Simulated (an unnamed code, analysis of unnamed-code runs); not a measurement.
# Calculated records

## Optical cycle of V_O (site 2) in Li3VO4 (Pmn2_1), charge +1

The cell holds 127 atoms: 48 Li, 16 V and 63 O. Cell: a = 12.377 Å, b = 10.656 Å, c = 9.629 Å, α = 90.0°, β = 90.0°, γ = 90.0°. It derives from Li3VO4 (space group Pmn2_1). Nearest the centre at fractional (0.250, 0.568, 0.305): V8 at 1.77 Å, Li34 at 2.41 Å, Li35 at 2.42 Å, Li52 at 2.60 Å, O16 at 2.64 Å, O12 at 2.87 Å, O13 at 2.88 Å, Li37 at 2.96 Å. The cell carries charge +1.

| Item | Value |
| --- | --- |
| method | plane-wave PAW DFT, LDA; Delta-SCF with one electron moved between two levels, relaxation of all atoms (and 4 further levels or steps) |
| program | unnamed code and analysis of the unnamed code runs 0.2.0 |
| settings of one run | cutoff 420 eV, 1×1×1 k-mesh, smearing width 0.01 eV, host energy dense -711.968 eV/atom, host miss at planned k 0.00135042 eV/atom, planned k 1x1x1 Gamma-centred, transition between two localised levels, KS gap 1.525 eV, participation (2.11823, 2.00159), PAW set soft 2, cell from the host's, relaxed in a run of its own |
| cost | 19 runs, 31 min in all on 4 threads of Arm Neoverse V1, shared host (the runs of this entry) |
| notes | The cell carries charge +1 in a uniform background. The run is spin-polarised, with a total moment of 1.00 μB a cell (absolute 1.13). One k-point samples the zone, so gaps and level spacings can miss the band edges. The program’s warnings: band table not solved further and moment headroom below auto. One parabola misses the points of the upper curve by much, through anharmonicity or a point on another state, so phonon energy and S are rough. In this cell S is near 10.2, so a zero-phonon line would hold about e^(−S) = 3.9e-5 of the band: a broad band without a visible line. What this leaves open: sampling at the zone centre alone can move energies of charged and open-shell states by tenths of an eV or more in cells of this size; LDA makes the gap too small and tends to spread out bound carriers. |
| zero-phonon energy (LDA) | 1.30 eV |
| vertical absorption | 1.57 eV |
| vertical emission | 1.04 eV |
| Stokes shift | 0.52 eV |
| ΔQ | 1.81 amu½ Å |
| Huang–Rhys factor on the line (ground state) | 10.2 |
| phonon energy of the effective mode | 25 meV |
| radiative lifetime | 11776 ns |

V_O (site 2) at charge +1 has its zero-phonon energy at 1.30 eV under LDA, with vertical energies of 1.57 eV up and 1.04 eV down. From the lower to the upper state's minimum the largest moves are 0.16 to 0.19 Å, by 1 V and 2 Li atoms, 1.9 to 2.3 Å from the defect's centre.

[Hosts, paths, dates, database ids (printed as entryN), source tags and the programs' standing remarks are cut or masked in the printed files.]
